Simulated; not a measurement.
**C (Fd-3m): Zn_C, q = +1**

Aim: the structure, spin and electronic states of Zn_C in C (Fd-3m) with charge +1. The model is a cell of 128 host atoms with 1 C taken out and 1 Zn put in.

Main program and level: unnamed code; plane-wave PAW DFT, PBEsol; relaxation and single points of a defect supercell at fixed charge in a uniform background.

**1. Starting point**

The cell holds 128 atoms: 127 C and 1 Zn. Its edges and angles: a = 10.052 Å, b = 10.052 Å, c = 10.052 Å, α = 60.0°, β = 60.0°, γ = 60.0°. It derives from C (space group Fd-3m). Nearest the centre at fractional (0.500, 0.500, 0.500): Zn85 at 0.00 Å, C86 at 1.54 Å, C54 at 1.54 Å, C78 at 1.54 Å, C84 at 1.54 Å, C53 at 2.51 Å, C55 at 2.51 Å, C83 at 2.51 Å. The cell carries charge +1.

Screening for the image-charge correction: ε∞ = 5.87, ε0 = 5.87, from a response run on this crystal (DFPT, PBEsol) at that run's own cell.

The cell's shortest repeat is 10.1 Å.

The run is spin-polarised, with the moment locked to 1 μB.

**2. Geometry, PBEsol**

Random displacements of about 0.05 Å break the site symmetry at the start, so that the relaxation can reach a distorted minimum if there is one. Forces are taken at one point at (¼, ¼, ¼). The cell holds 1 electron fewer than the neutral one, with a uniform background that keeps it neutral on the whole. The electron count is odd, so at least one spin is unpaired; this run locks the moment at 1 μB.

The input, qp1_M1.relax/input.yaml:

```yaml
crystal:
  lattice:
    - [0.0, 1.77688093, 1.77688093]
    - [1.77688093, 0.0, 1.77688093]
    - [1.77688093, 1.77688093, 0.0]
  atoms:
    - { symbol: C, position: [0.0, 0.0, 0.0] }
    - { symbol: C, position: [0.25, 0.25, 0.25] }
  supercell: [4, 4, 4]
  defects: [{ substitution: { at: 84, symbol: Zn } }]
total_charge: 1
basis:
  ecutwfc: 420
  xc_grid: 2
hamiltonian:
  xc: pbesol
  pseudopotentials: { kind: paw, paw: { folder: soft_1 }, xc_functional: pbe }
kpoints:
  mp_grid: { grid: [1, 1, 1], shift: [0.25, 0.25, 0.25] }
magnetization:
  spin_polarized: true
  initial_magnetization: 1
  spin_locking: { lock_magnetization: hard }
scf:
  occupations: { method: fixed }
  max_iter: 80
output:
  forces: true
  charged_corrections: { epsilon: 5.87, static_epsilon: 5.87 }
relax:
  f_tol: 0.02
  max_steps: 80
  random_displacement: { amplitude: 0.05, seed: 9099 }
checkpoint:
  write: "../qp1_M1.relax.run"
  compress: false
  write_wavefunctions: true
  write_every: 100000
```

Run with:

```
dft run input.yaml --threads 4 --pin off --max-ram 15073MiB --backend cpu --events-out ev --progress --plain --runs-dir out
```

Numbers of over 12 decimals in the logs are rounded to 6 here.

Log:

```text
[... repeated set-up lines and file paths are left out, and long positions are rounded to six places ...]
Engine: dft, aarch64-unknown-linux-gnu
Pseudopotentials: kind: paw
Pseudopotential: C, paw, valence charge 4, recommended cutoff 420 eV (normal), soft_1/C.paw
Pseudopotential: Zn, paw, valence charge 12, recommended cutoff 420 eV (normal), soft_1/Zn.paw
Functional definition: PBEsol
  exchange = pbesol_x
  correlation = pbesol_c
Crystal: 128 atoms, lattice volume = 718.100 Å³
Basis set: ecut = 420 eV, 14163 PW (Γ), exchange–correlation on 144×144×144 points (8 copies of the dense FFT grid, shifted against one another)
Bands: 388, of which v1, the nominal top of the filled ones, is band 260 counted from 1 (259 counted from 0)
Symmetry: 1 space group operations
k-points: 1
Non-local potential: C, projectors of the file, l = 0: 2, l = 1: 2, l = 2: 1
Non-local potential: Zn, projectors of the file, l = 0: 2, l = 1: 2, l = 2: 3, l = 3: 1
PAW form: soft (Blöchl's): semilocal exchange-correlation on the pseudo side does not see the compensation charge
PAW frozen core: C, regenerated for the run's functional, and the local potential with it (the file was generated under x = pbe(κ = 0.804, μ = 0.219515), c = pbe(β = 0.066725))
PAW frozen core: Zn, regenerated for the run's functional, and the local potential with it (the file was generated under x = pbe(κ = 0.804, μ = 0.219515), c = pbe(β = 0.066725))
PAW one-centre angular grid: C, 110 points (default); XC on 64 Gauss nodes
PAW one-centre angular grid: Zn, 590 points (default); XC on 64 Gauss nodes
Initial density: superposition of atomic densities (chi_scale 0.1, normalization cell, long waves kept (reshape's long-wave potential 0.37 eV rms))
Starting moments: Σ|m| = 1 μB on 128 of 128 sites
Initial wavefunctions: pseudopotential atomic-orbital guess
Functional: x = pbesol(κ = 0.804, μ = 0.123457), c = pbesol(β = 0.046)
SCF iter   1: F=—  HF=-34636.538875 eV  |F-HF|=—  |Δ(HF+E_count)|=         —  Δρ=7.22e-2 (↑7.22e-2 ↓7.14e-2)  dr2=1.29e2  dr2_m=8.44e-3  M=1.000 μB ∫|m|=1.001 μB  β_m=0.30  ethr=3.10e-3  ⟨swp⟩=6.0  Hψ=3038  notcnv=0  defer=250
preconditioner: auto → Resta (q_TF=auto, 2.585 Å⁻¹)  ε∞=4.3  [insulator: Δε(μ)=0.054 eV  Ē_g=17.259 eV  n_scr=180 (ndim 8)  ℏωp=31.6 eV  f_vac=0.000  ε∞_Penn≈4.3]
spin=Collinear: Resta preconditioning applied to the charge; magnetization (m = ρ↑ − ρ↓) channel mixes plain (no charge-response kernel on spin).
SCF iter   2: F=—  HF=-34614.944901 eV  |F-HF|=—  |Δ(HF+E_count)|=    2.16e1  Δρ=5.14e-2 (↑5.14e-2 ↓5.11e-2)  dr2=5.50e1  dr2_m=6.27e-2  M=1.000 μB ∫|m|=1.012 μB  β_m=0.58  ethr=3.10e-3  ⟨swp⟩=3.0  Hψ=1136  notcnv=0  defer=247
SCF iter   3: F=—  HF=-34598.367248 eV  |F-HF|=—  |Δ(HF+E_count)|=    1.66e1  Δρ=2.64e-2 (↑2.29e-2 ↓2.64e-2)  dr2=2.31e1  dr2_m=4.74e-2  M=1.000 μB ∫|m|=1.078 μB  β_m=0.51  ethr=3.10e-3  ⟨swp⟩=4.0  Hψ=1715  notcnv=0  defer=248
SCF iter   4: F=—  HF=-34593.977917 eV  |F-HF|=—  |Δ(HF+E_count)|=    4.39e0  Δρ=6.32e-3 (↑6.32e-3 ↓6.07e-3)  dr2=1.04e0  dr2_m=9.68e-3  M=1.000 μB ∫|m|=1.068 μB  β_m=0.55  ethr=3.10e-3  ⟨swp⟩=5.0  Hψ=1209  notcnv=0  defer=248
SCF iter   5: F=—  HF=-34594.043554 eV  |F-HF|=—  |Δ(HF+E_count)|=   6.56e-2  Δρ=3.82e-3 (↑3.82e-3 ↓3.60e-3)  dr2=4.47e-1  dr2_m=4.12e-3  M=1.000 μB ∫|m|=1.081 μB  β_m=0.49  ethr=2.00e-4  ⟨swp⟩=4.0  Hψ=1207  notcnv=0  defer=253
SCF iter   6: F=—  HF=-34594.012507 eV  |F-HF|=—  |Δ(HF+E_count)|=   3.10e-2  Δρ=2.18e-3 (↑2.18e-3 ↓1.99e-3)  dr2=1.31e-1  dr2_m=1.61e-3  M=1.000 μB ∫|m|=1.097 μB  β_m=0.59  ethr=8.61e-5  ⟨swp⟩=3.5  Hψ=810  notcnv=0  defer=253
SCF iter   7: F=—  HF=-34594.022108 eV  |F-HF|=—  |Δ(HF+E_count)|=   9.60e-3  Δρ=3.20e-3 (↑3.20e-3 ↓1.12e-3)  dr2=1.34e-1  dr2_m=1.31e-2  M=1.000 μB ∫|m|=1.097 μB  β_m=0.52  ethr=2.51e-5  ⟨swp⟩=4.5  Hψ=1112  notcnv=0  defer=253
SCF iter   8: F=—  HF=-34594.023669 eV  |F-HF|=—  |Δ(HF+E_count)|=   1.56e-3  Δρ=1.12e-3 (↑1.12e-3 ↓8.58e-4)  dr2=3.80e-2  dr2_m=4.13e-4  M=1.000 μB ∫|m|=1.092 μB  β_m=0.49  ethr=2.51e-5  ⟨swp⟩=3.5  Hψ=844  notcnv=0  defer=253
SCF iter   9: F=—  HF=-34594.021740 eV  |F-HF|=—  |Δ(HF+E_count)|=   1.93e-3  Δρ=6.88e-4 (↑6.88e-4 ↓2.92e-4)  dr2=2.81e-3  dr2_m=1.23e-3  M=1.000 μB ∫|m|=1.104 μB  β_m=0.74  ethr=7.32e-6  ⟨swp⟩=3.0  Hψ=671  notcnv=0  defer=253
SCF iter  10: F=—  HF=-34594.022522 eV  |F-HF|=—  |Δ(HF+E_count)|=   7.83e-4  Δρ=9.88e-4 (↑9.88e-4 ↓2.26e-4)  dr2=8.13e-3  dr2_m=2.09e-3  M=1.000 μB ∫|m|=1.134 μB  β_m=0.74  ethr=5.42e-7  ⟨swp⟩=3.0  Hψ=1047  notcnv=0  defer=253
SCF iter  11: F=—  HF=-34594.024301 eV  |F-HF|=—  |Δ(HF+E_count)|=   1.78e-3  Δρ=9.52e-4 (↑9.52e-4 ↓2.02e-4)  dr2=8.45e-3  dr2_m=1.59e-3  M=1.000 μB ∫|m|=1.203 μB  β_m=0.76  ethr=5.42e-7  ⟨swp⟩=4.0  Hψ=1119  notcnv=0  defer=252
SCF iter  12: F=—  HF=-34594.025440 eV  |F-HF|=—  |Δ(HF+E_count)|=   1.14e-3  Δρ=4.14e-4 (↑4.14e-4 ↓2.17e-4)  dr2=1.75e-3  dr2_m=4.27e-4  M=1.000 μB ∫|m|=1.318 μB  β_m=0.74  ethr=5.42e-7  ⟨swp⟩=4.0  Hψ=1329  notcnv=0  defer=253
SCF iter  13: F=—  HF=-34594.025529 eV  |F-HF|=—  |Δ(HF+E_count)|=   8.87e-5  Δρ=3.53e-4 (↑3.53e-4 ↓1.49e-4)  dr2=1.26e-3  dr2_m=2.51e-4  M=1.000 μB ∫|m|=1.474 μB  β_m=0.87  ethr=3.38e-7  ⟨swp⟩=4.0  Hψ=1462  notcnv=0  defer=253
SCF iter  14: F=—  HF=-34594.025795 eV  |F-HF|=—  |Δ(HF+E_count)|=   2.66e-4  Δρ=1.53e-4 (↑1.53e-4 ↓8.21e-5)  dr2=2.86e-4  dr2_m=3.91e-5  M=1.000 μB ∫|m|=1.419 μB  β_m=0.76  ethr=2.43e-7  ⟨swp⟩=3.5  Hψ=1070  notcnv=0  defer=253
SCF iter  15: F=—  HF=-34594.025763 eV  |F-HF|=—  |Δ(HF+E_count)|=   3.18e-5  Δρ=4.81e-5 (↑4.81e-5 ↓3.40e-5)  dr2=3.52e-5  dr2_m=4.76e-6  M=1.000 μB ∫|m|=1.386 μB  β_m=0.64  ethr=5.51e-8  ⟨swp⟩=4.0  Hψ=1383  notcnv=0  defer=253
SCF iter  16: F=—  HF=-34594.025766 eV  |F-HF|=—  |Δ(HF+E_count)|=   2.84e-6  Δρ=3.64e-5 (↑3.64e-5 ↓2.02e-5)  dr2=6.28e-6  dr2_m=4.36e-6  M=1.000 μB ∫|m|=1.391 μB  β_m=0.82  ethr=1.93e-9  ⟨swp⟩=3.0  Hψ=2407  notcnv=0
SCF iter  17: F=—  HF=-34594.025774 eV  |F-HF|=—  |Δ(HF+E_count)|=   7.86e-6  Δρ=4.13e-5 (↑4.13e-5 ↓1.44e-5)  dr2=2.15e-5  dr2_m=2.91e-6  M=1.000 μB ∫|m|=1.417 μB  β_m=0.83  ethr=1.21e-9  ⟨swp⟩=7.0  Hψ=2699  notcnv=0
SCF iter  18: F=—  HF=-34594.025774 eV  |F-HF|=—  |Δ(HF+E_count)|=   2.80e-7  Δρ=3.15e-5 (↑3.15e-5 ↓1.09e-5)  dr2=6.82e-6  dr2_m=2.34e-6  M=1.000 μB ∫|m|=1.415 μB  β_m=0.86  ethr=1.21e-9  ⟨swp⟩=3.0  Hψ=1995  notcnv=0
SCF iter  19: F=—  HF=-34594.025779 eV  |F-HF|=—  |Δ(HF+E_count)|=   4.73e-6  Δρ=1.05e-5 (↑1.05e-5 ↓2.69e-6)  dr2=9.11e-7  dr2_m=2.22e-7  M=1.000 μB ∫|m|=1.408 μB  β_m=0.81  ethr=1.21e-9  ⟨swp⟩=6.0  Hψ=2224  notcnv=0
[...]
relax step   5: F+E_penalty+E_count = -34608.41808563 eV  Δ(F+E_penalty+E_count) = +7.472e-3 eV  max|allowed force component| = 5.878e-1 eV/Å  Δτ_max = 0.0491 Å  (7 SCF iters, dr2 threshold 1.86e-5 eV, rejected (line search))
relax step   6: F+E_penalty+E_count = -34608.46421013 eV  Δ(F+E_penalty+E_count) = -3.865e-2 eV  max|allowed force component| = 7.146e-2 eV/Å  Δτ_max = 0.0240 Å  (10 SCF iters, accepted)
relax step   7: F+E_penalty+E_count = -34608.46499789 eV  Δ(F+E_penalty+E_count) = -7.878e-4 eV  max|allowed force component| = 3.030e-2 eV/Å  Δτ_max = 0.0031 Å  (8 SCF iters, accepted)
SCF iter   1: F=—  HF=-34608.465945 eV  |F-HF|=—  |Δ(HF+E_count)|=         —  Δρ=1.25e-4 (↑1.25e-4 ↓9.91e-5)  dr2=3.53e-4  dr2_m=2.19e-5  M=1.000 μB ∫|m|=1.908 μB  β_m=0.30  ethr=2.36e-7  ⟨swp⟩=5.0  Hψ=1472  notcnv=0  defer=253
SCF iter   2: F=—  HF=-34608.465902 eV  |F-HF|=—  |Δ(HF+E_count)|=   4.27e-5  Δρ=6.37e-5 (↑6.37e-5 ↓4.79e-5)  dr2=4.94e-5  dr2_m=4.98e-6  M=1.000 μB ∫|m|=1.910 μB  β_m=0.38  ethr=6.80e-8  ⟨swp⟩=2.0  Hψ=815  notcnv=0  defer=242
SCF iter   3: F=—  HF=-34608.465181 eV  |F-HF|=—  |Δ(HF+E_count)|=   7.21e-4  Δρ=2.88e-5 (↑2.88e-5 ↓2.69e-5)  dr2=9.34e-6  dr2_m=1.46e-6  M=1.000 μB ∫|m|=1.910 μB  β_m=0.52  ethr=9.52e-9  ⟨swp⟩=3.0  Hψ=1085  notcnv=0  defer=242
SCF iter   4: F=—  HF=-34608.465179 eV  |F-HF|=—  |Δ(HF+E_count)|=   1.32e-6  Δρ=9.91e-6 (↑9.91e-6 ↓7.66e-6)  dr2=1.19e-6  dr2_m=2.10e-7  M=1.000 μB ∫|m|=1.910 μB  β_m=0.50  ethr=1.80e-9  ⟨swp⟩=2.5  Hψ=958  notcnv=0  defer=242
iter 5 did not close the SCF: its close was put off for a magnetic moment that had not settled (scf_convergence_deferred on its scf_iter line)
SCF iter   5: F=-34608.465179 eV  HF=-34608.465179 eV  |F-HF|=1.49e-8  |Δ(HF+E_count)|=   1.71e-8  Δρ=3.29e-6 (↑3.29e-6 ↓3.08e-6)  dr2=6.14e-8  dr2_m=4.78e-8  M=1.000 μB ∫|m|=1.910 μB  β_m=0.69  ethr=1.93e-11  ⟨swp⟩=3.0  Hψ=2494  notcnv=0
iter 6 did not close the SCF: its close was put off for a magnetic moment that had not settled (scf_convergence_deferred on its scf_iter line)
SCF iter   6: F=-34608.465179 eV  HF=-34608.465179 eV  |F-HF|=1.50e-8  |Δ(HF+E_count)|=   5.71e-8  Δρ=1.85e-6 (↑1.85e-6 ↓9.69e-7)  dr2=2.51e-8  dr2_m=9.36e-9  M=1.000 μB ∫|m|=1.910 μB  β_m=0.77  ethr=1.18e-11  ⟨swp⟩=2.0  Hψ=2152  notcnv=0
iter 7 did not close the SCF: its close was put off for a magnetic moment that had not settled (scf_convergence_deferred on its scf_iter line)
SCF iter   7: F=-34608.465179 eV  HF=-34608.465179 eV  |F-HF|=1.34e-8  |Δ(HF+E_count)|=   7.75e-9  Δρ=8.88e-7 (↑8.88e-7 ↓8.39e-7)  dr2=1.10e-8  dr2_m=1.05e-9  M=1.000 μB ∫|m|=1.910 μB  β_m=0.64  ethr=4.84e-12  ⟨swp⟩=2.0  Hψ=1932  notcnv=0
SCF iter   8: F=-34608.465179 eV  HF=-34608.465179 eV  |F-HF|=2.47e-10  |Δ(HF+E_count)|=   2.38e-9  Δρ=2.45e-7 (↑2.45e-7 ↓2.29e-7)  dr2=3.66e-10  dr2_m=2.38e-10  M=1.000 μB ∫|m|=1.910 μB  ethr=2.12e-12  ⟨swp⟩=2.0  Hψ=1739  notcnv=0
SCF 8 converged in 8 iterations: F = -34608.465179 eV  dr2 = 3.66e-10
relax step   8: F+E_penalty+E_count = -34608.46517923 eV  Δ(F+E_penalty+E_count) = -1.813e-4 eV  max|allowed force component| = 1.814e-2 eV/Å  Δτ_max = 0.0019 Å  (8 SCF iters, accepted)
NSCF: frozen V_eff on 1 k-points
the band table was solved once a step of the walk had ended and its energy, with any forces and stress, was formed, with the checks that follow a solve (3575 applications of the Hamiltonian). They found nothing against the state; [...]
SCF converged after 8 iterations
Stability checked in part: among states of this total moment the steps that led to this state did not find it unstable. No probe was made; neither looks for a lower state of another moment (fixed_total_moment; see scf.lower_state_search)
Magnetization: 1.0000 μB (260.0000 up, 259.0000 down)
Absolute magnetization: 1.9444 μB (∫|ρ↑−ρ↓|, with the PAW one-centre terms)
Spin contamination: 0.4482 ħ² per cell (⟨S²⟩ above its minimum at these occupations)
Per-site moments (μB) at R_I (Å): [(-2.324560287216256e-5, 0.634123), (0.000564207, 0.634082), (-6.393962978283061e-5, 0.633746), [... 125 left out ...]
Free energy (F): -34608.465179 eV
Harris-Foulkes:  -34608.465179 eV  (|F-HF|=2.47e-10)
Internal energy: -34608.465179 eV  (E = F + TS)
E sigma→0 (E₀):  -34608.465179 eV
Fermi energy:    14.173465 (↑ 14.145330, ↓ 14.173465) eV
--- Per-component energies (eV) ---
  E_band       = 2396.448832
  E_kinetic    = 11601.757891
  E_local      = -8808.037266  (includes V_loc(G=0)·N_el)
  E_nonlocal   = 3735.694183
  E_hartree    = 2397.399845
  E_xc         = -6104.414828
  E_vxc        = -7517.677462  (∫ρ·V_xc dr)
  E_paw        = -14061.434479  (= ΣΔE_a)
  E_vpaw       = -1410.091225  (= ΣTr[D̂ρ^β])
  E_aug_tail   = 0.002335  (compensation charges beyond the density's cutoff)
  E_ewald      = -23372.909977
  E_core_change = 3.477118  (= ΣΔE_core)
  E_smearing   = -0.000000  (= −TS)
  E_closure    = -0.000000  (closes the sum)
  E_deformation_potential = 21.965162  (in the stress; not in F)
  Σ components = -34608.465179   (vs F -34608.465179, Δ=0.00e0)
--- Forces (eV/Å), atoms counted from 1 ---
  atom   1  C      0.00043385    -0.00029259    -0.00016639
  atom   2  C     -0.00091147    -0.00038052    -0.00026274
  [... 50 atoms left out ...]
  atom  53  C      0.00472221    -0.00557435    -0.00584414
  atom  54  C     -0.00010890    -0.00095979     0.00412328
  atom  55  C      0.00605039    -0.00226622    -0.00426685
  [... 5 atoms left out ...]
  atom  61  C      0.00556864    -0.00396286    -0.00554660
  [... 16 atoms left out ...]
  atom  78  C     -0.00806605     0.00445055     0.01813497
  atom  79  C      0.00603639    -0.00620406     0.00706593
  [... 4 atoms left out ...]
  atom  84  C     -0.01208568     0.00329763    -0.00161539
  atom  85  Zn     0.00262470     0.00005819    -0.00682048
  atom  86  C     -0.00774440     0.01085719    -0.00165833
  atom  87  C      0.00246967     0.00227968     0.00388057
  [... 41 atoms left out ...]
  max |Σ_I F_I| component: 7.91e-6 eV/Å
--- Charged-cell corrections in eV (Makov–Payne, q = +1.000 e, ε = 5.870) ---
  F (periodic)     = -34608.465179  (uncorrected; the corrections below are reported, never added to it)
  E_corr1          = +0.395605  (monopole, q²α_M/2εL)
  F Makov-Payne    = -34608.069574  (F + E_corr1; no measured alignment; for a localised charge, not one spread in a band: unchecked)
  no potential alignment in this run, which stands beside a crystal: run the host's input off dft write-host-input, and read the two finished runs by dft place-levels (neither reads a slab, a wire or a sheet, whose cell leaves a vacuum)
--- Band table (eV) ---
  k-point 0 ↑: bands = ["-7.9350", "-7.0662", "-6.5502", "-6.5470", [... 380 left out ...] "24.5780", "24.5964", "24.6099", "24.6339"]
  k-point 0 ↓: bands = ["-7.9250", "-7.0570", "-6.5467", "-6.5258", [... 380 left out ...] "24.6076", "24.6116", "24.6152", "24.6419"]
--- Relaxed structure (8 steps of the walk, 7 accepted, 0 SCFs on fresh bases) ---
  F+E_penalty+E_count = -34608.46517923 eV   max|allowed force component| = 1.814e-2 eV/Å
  atoms:
    - { symbol: C, position: [-0.000402, 0.000207, 1.3419397070364261e-5] }
    - { symbol: C, position: [0.062189, 0.062534, 0.062616] }
    [... 50 atoms left out ...]
    - { symbol: C, position: [0.246303, 0.500042, 0.501085] }
    - { symbol: C, position: [0.280170, 0.571374, 0.574532] }
    - { symbol: C, position: [0.245413, 0.500669, 0.753606] }
    [... 5 atoms left out ...]
    - { symbol: C, position: [0.247990, 0.751805, 0.500752] }
    [... 16 atoms left out ...]
    - { symbol: C, position: [0.570784, 0.278941, 0.571487] }
    - { symbol: C, position: [0.498981, 0.248277, 0.751570] }
    [... 4 atoms left out ...]
    - { symbol: C, position: [0.574063, 0.571563, 0.280539] }
    - { symbol: Zn, position: [0.502062, 0.499462, 0.502321] }
    - { symbol: C, position: [0.571528, 0.576413, 0.571922] }
    - { symbol: C, position: [0.500335, 0.502464, 0.752713] }
    [... 41 atoms left out ...]
```

Wall time 6.4 min (4 threads of Arm Neoverse V1, shared host); peak memory 3.3 GiB.

The steps of the relaxation:

```tsv
step	energy less that of the first step (eV)	largest force component (eV/Å)
1	0.0000	12.5008
2	-11.1280	5.5845
3	-14.0955	3.3504
4	-14.3998	0.5458
5	-14.3923	0.5878
6	-14.4384	0.0715
7	-14.4392	0.0303
8	-14.4394	0.0181
```

Relaxation step 5 was tried and not accepted.

The atoms that moved most (Å, from the sites as typed, ahead of the random displacement, the mean shift of all atoms taken out):

```tsv
atom	dx	dy	dz	length
C78	-0.177	0.124	-0.179	0.280
C86	0.164	0.133	0.164	0.267
C84	-0.165	-0.143	0.147	0.264
C54	0.146	-0.143	-0.166	0.263
C93	0.044	0.022	0.045	0.067
C77	-0.039	0.006	-0.040	0.056
C117	0.021	0.023	0.035	0.047
C87	0.035	0.023	0.021	0.047
```

The largest force component ends at 0.0181 eV/Å, within the tolerance of 0.02 eV/Å. The energy fell by 14.44 eV, counted from the randomly displaced start.

Neighbours of Zn85 at the end:

```tsv
atom	distance (Å)
C86	1.773
C78	1.812
C84	1.820
C54	1.821
C109	2.513
C79	2.515
C117	2.523
C87	2.523
C61	2.545
C91	2.546
C115	2.552
C55	2.553
C93	2.560
C83	2.573
C53	2.574
```

(Part 1 of 2 ends here.)

[Logs are printed without paths, hosts, clocks, repeated set-up lines and the standing remarks that a program may print on its own settings, such as how far it seeks lower states.]

[Hosts, paths, dates, database ids (printed as entryN), source tags and the programs' standing remarks are cut or masked in the printed files.]

[A defect's name tells the site on which it was built; relaxed atoms can leave that site.]

[For some hosts the program warned that the k-mesh of the response run may be too coarse for force constants and the static dielectric constant; such warnings are not shown here.]
